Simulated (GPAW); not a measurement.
**SiO2 (Stishovite): what the settings do to the optical spectrum**

How far do the settings move the optical read-outs of SiO2 (Stishovite)?

Method: DFT, PBE, plane-wave PAW (GPAW data sets), scalar-relativistic, RPA, optical limit, in GPAW 26.7.0.

**1. Set-up**

It takes space group P4_2/mnm (No. 136, tetragonal). The conventional cell has a = 4.177 Å, b = 4.177 Å, c = 2.665 Å, α = 90.00°, β = 90.00°, γ = 90.00°. Si has 6 O at 1.76 to 1.81 Å nearest. O has 3 Si at 1.76 to 1.81 Å nearest. Farther neighbours and most contacts between anions are not listed.

As a file:

```
Si O
1.0
     4.17730    0.00000    0.00000
     0.00000    4.17730    0.00000
     0.00000    0.00000    2.66520
Si O
2 4
Direct
  0.50000 0.50000 0.50000
  0.00000 0.00000 0.00000
  0.80590 0.19410 0.50000
  0.69410 0.69410 0.00000
  0.19410 0.80590 0.50000
  0.30590 0.30590 0.00000
```

**2. Bands for the response**

The response needs many more empty bands than the density does.

This step: DFT, PBE, plane-wave PAW (GPAW data sets), scalar-relativistic, bands at fixed density (GPAW 26.7.0).

nscf.py

```python
from ase.dft.bandgap import bandgap
from gpaw import GPAW, FermiDirac

calc = GPAW('gs.gpw').fixed_density(kpts={'size': (8, 8, 12), 'gamma': True}, nbands=49, convergence={'bands': 43},
                                    occupations=FermiDirac(0.001), txt='nscf.txt')
print('gap (eV)', bandgap(calc, output=None)[0])
print('direct gap (eV)', bandgap(calc, direct=True, output=None)[0])
print('top band over the Fermi level (eV)', min(calc.get_eigenvalues(kpt=k)[42] for k in range(len(calc.get_ibz_k_points()))) - calc.get_fermi_level())
calc.write('full.gpw', mode='all')
```

The run is started by

```console
> OMP_NUM_THREADS=1 python nscf.py
```

Numbers of over 12 decimals in the logs are rounded to 6 here.

What it wrote:

```text
Diagonalizing LCAO Hamiltonian
Converting LCAO to pw mode
convergence criteria:
- Maximum integral of absolute [eigenst]ate change: 4e-08 eV^2 / valence electron
maximum number of iterations: 150

SCF iterations
|iter     |      energy | eigst |  dens |
|iter:   1||             | +3.35 |       |
|iter:   2||             | +2.15 |       |
|iter:   3||             | +1.12 |       |
[...]
|iter:  11||             | -6.50 |       |
|iter:  12||             | -7.28 |       |
|iter:  13||             | -7.90c|       |
SCF steps: 13
  __  _  _
 | _ |_)|_||  |
 |__||  | ||/\| - 26.7.0

Versions:
  Python: 3.12.14
  ASE:    3.29.0
  Numpy:  2.5.5
  Scipy:  1.18.1
  Libxc:  7.0.0

Input parameters:
  mode=PW(ecut=550.0),
  convergence={'bands': 43},
  gpts=array([24, 24, 15]),
  kpts=MonkhorstPack(size=(8, 8, 12), gamma=True),
  maxiter=150,
  nbands=49,
  occupations=Occupations(name='fermi-dirac', width=0.001, fixmagmom=False),
  parallel={},
  xc=XC(name='PBE')

--- standard output ---
gap (eV) 5.660992
direct gap (eV) 5.660992
top band over the Fermi level (eV) 28.261268
```

It took 3.5 min on 1 thread of Arm Neoverse V1, shared host; peak memory 0.36 GiB.

Read-outs, printed or worked out from the files:

| Property | Result |
| --- | --- |
| gap on the k-mesh | 5.661 eV |
| direct gap on the mesh | 5.661 eV |

**3. Dielectric function, RPA**

Transitions between filled and empty bands, summed over the zone, give the optical response, so mesh, band count and broadening shape it.

The induced potential is part of this response.

This step: DFT, PBE, plane-wave PAW (GPAW data sets), scalar-relativistic, RPA, optical limit (GPAW 26.7.0).

df.py

```python
from gpaw.response.df import DielectricFunction

df = DielectricFunction('full.gpw', frequencies={'type': 'nonlinear', 'domega0': 0.03, 'omega2': 8},
                        ecut=70,
                        eta=0.12,
                        nbands=43,
                        txt='df.txt')
for direction in ['x', 'z']:
    df.get_dielectric_function(xc='RPA', direction=direction, filename=f'df_{direction}.csv')
```

The run is started by

```console
> OMP_NUM_THREADS=1 python df.py
```

What it wrote:

```text
Using integrator: PointIntegrator
NonLinearFrequencyDescriptor(from 0.000 to 57.539 eV, 483 points)
Nonperiodic BCs:  [False False False]
Using integrator: PointIntegrator
NonLinearFrequencyDescriptor(from 0.000 to 57.539 eV, 483 points)
Nonperiodic BCs:  [False False False]

Calculating chi0 body with:
    Ground state adapter containing:
    Number of spins: 1
    Number of kpoints: 768
    Number of irreducible kpoints: 147
    Number of completely occupied states: 16
    Number of partially occupied states: 16

    Linear response parametrization:
    q_c: [0.0, 0.0, 0.0]
[...]
Calculating chi0 optical extensions with:
    Ground state adapter containing:
    Number of spins: 1
    Number of kpoints: 768
    Number of irreducible kpoints: 147
    Number of completely occupied states: 16
    Number of partially occupied states: 16

    Linear response parametrization:
    Number of frequency points: 483
    Planewave cutoff: 70.0
    Number of bands: 43
    Number of planewaves: 67
    Broadening (eta): 0.12
Integrating chi0 head and wings.

Symmetries of q_c:
    Direct symmetries (Uq -> q): 8
    Indirect symmetries (TUq -> q): 0
In total 8 allowed symmetries.

147 groups of equivalent kpoints. 80.859375% reduction.

Integral kind: spectral function wings
```

Wall time 33 s (1 thread); peak memory 0.31 GiB.

Read-outs, printed or worked out from the files:

| Property | Result |
| --- | --- |
| electronic dielectric constant ε∞, mean over x, y and z (by symmetry where fewer were run) | 3.260 |

Values under the direct gap are tails of Lorentzian lines. Im ε against photon energy; read off at these points:

```csv
photon energy (eV),E ∥ x,E ∥ z
0.00,0,0
0.50,0.00150,0.00153
1.00,0.00303,0.00310
1.50,0.00464,0.00473
2.00,0.00637,0.00646
2.50,0.00829,0.00833
3.00,0.0105,0.0104
3.50,0.0130,0.0128
4.00,0.0162,0.0155
4.50,0.0202,0.0187
5.00,0.0259,0.0227
5.50,0.0349,0.0277
6.00,0.0599,0.0345
6.50,0.190,0.0454
7.00,0.425,0.0640
7.50,0.710,0.142
8.00,0.677,0.256
8.50,0.843,0.690
9.00,1.16,1.19
9.50,1.98,1.01
10.00,2.28,1.95
10.50,2.64,2.80
11.00,2.14,2.83
11.50,2.72,4.55
12.00,3.97,6.16
12.34,4.50,8.25
12.42,4.33,8.48
12.50,4.23,8.16
13.00,3.93,6.85
13.50,4.14,5.25
```

The Im ε (E ∥ x) has a distinct peak at 12.3 eV. 

**4. ALDA kernel with scissors of 2 eV**

The adiabatic LDA kernel adds short-range exchange and correlation to the response; in crystals it binds no excitons.

This step: DFT, PBE, plane-wave PAW (GPAW data sets), scalar-relativistic, linear-response TDDFT with the ALDA kernel, optical limit (GPAW 26.7.0).

Changes to df.py since step 3:

```diff
@@ -6,4 +6,5 @@
                         nbands=43,
+                        eshift=2,
                         txt='df.txt')
 for direction in ['x', 'z']:
-    df.get_dielectric_function(xc='RPA', direction=direction, filename=f'df_{direction}.csv')
+    df.get_dielectric_function(xc='ALDA', direction=direction, filename=f'df_{direction}.csv')
```

The run is started by

```console
> OMP_NUM_THREADS=1 python df.py
```

What it wrote:

```text
Using integrator: PointIntegrator
NonLinearFrequencyDescriptor(from 0.000 to 57.539 eV, 483 points)
Nonperiodic BCs:  [False False False]
Using integrator: PointIntegrator
NonLinearFrequencyDescriptor(from 0.000 to 57.539 eV, 483 points)
Nonperiodic BCs:  [False False False]

Calculating chi0 body with:
    Ground state adapter containing:
    Number of spins: 1
    Number of kpoints: 768
    Number of irreducible kpoints: 147
    Number of completely occupied states: 16
    Number of partially occupied states: 16

    Linear response parametrization:
    q_c: [0.0, 0.0, 0.0]
[...]
Calculating chi0 optical extensions with:
    Ground state adapter containing:
    Number of spins: 1
    Number of kpoints: 768
    Number of irreducible kpoints: 147
    Number of completely occupied states: 16
    Number of partially occupied states: 16

    Linear response parametrization:
    Number of frequency points: 483
    Planewave cutoff: 70.0
    Number of bands: 43
    Number of planewaves: 67
    Broadening (eta): 0.12
Integrating chi0 head and wings.

Symmetries of q_c:
    Direct symmetries (Uq -> q): 8
    Indirect symmetries (TUq -> q): 0
In total 8 allowed symmetries.

147 groups of equivalent kpoints. 80.859375% reduction.

Integral kind: spectral function wings
```

Run time: 38 s. Hardware: 1 thread; peak memory 0.57 GiB.

This step gave:

| Item | Value |
| --- | --- |
| electronic dielectric constant ε∞, mean over x, y and z (by symmetry where fewer were run) | 3.024 |

The runs together, line E ∥ x. Im ε, E ∥ x against photon energy; read off at these points:

```csv
photon energy (eV),base run,ALDA kernel with scissors of 2 eV
0.00,0,0
0.50,0.00150,9.6e-4
1.00,0.00303,0.00193
1.50,0.00464,0.00294
2.00,0.00637,0.00399
2.50,0.00829,0.00511
3.00,0.0105,0.00633
3.50,0.0130,0.00767
4.00,0.0162,0.00918
4.50,0.0202,0.0109
5.00,0.0259,0.0129
5.50,0.0349,0.0154
6.00,0.0599,0.0184
6.50,0.190,0.0224
7.00,0.425,0.0279
7.50,0.710,0.0370
8.00,0.677,0.0621
8.50,0.843,0.194
9.00,1.16,0.435
9.50,1.98,0.704
10.00,2.28,0.689
10.50,2.64,0.862
11.00,2.14,1.20
11.50,2.72,2.01
12.00,3.97,2.24
12.34,4.50,2.41
12.50,4.23,2.47
13.00,3.93,2.11
13.50,4.14,2.78
```

ε∞ goes from 3.26 to 3.02, at about the same cost with the bands' step included (this step alone took 38 s, against 33 s). Kernel and scissors change together here, so their effects are mixed.

**5. What came out**

```json
{
 "electronic dielectric constant ε∞, mean over x, y and z (by symmetry where fewer were run) (RPA)": "3.26"
}
```

**Reading.** ε∞ moves in “ALDA kernel with scissors of 2 eV” (-7 %). On the mesh the gap is 5.66 eV and the least direct gap 5.66 eV. In the base spectrum excitons and phonon-assisted transitions are missing; PBE gaps are as a rule too small, which pulls the onset down and ε∞ up. The sum runs over mesh points, so small or evenly spaced maxima can still be ripples of the mesh. In this version of GPAW the matrix elements of the optical limit are incomplete, which can lower ε − 1 by up to a tenth where first-row anions or d states rule, and shift it by more in d metals.

[Machine, clock and banner lines and Python warnings are left out of the logs.]

[Logs are printed without paths, hosts, clocks, repeated set-up lines and the standing remarks that a program may print on its own settings, such as how far it seeks lower states.]

[Hosts, paths, dates, database ids (printed as entryN), source tags and the programs' standing remarks are cut or masked in the printed files.]
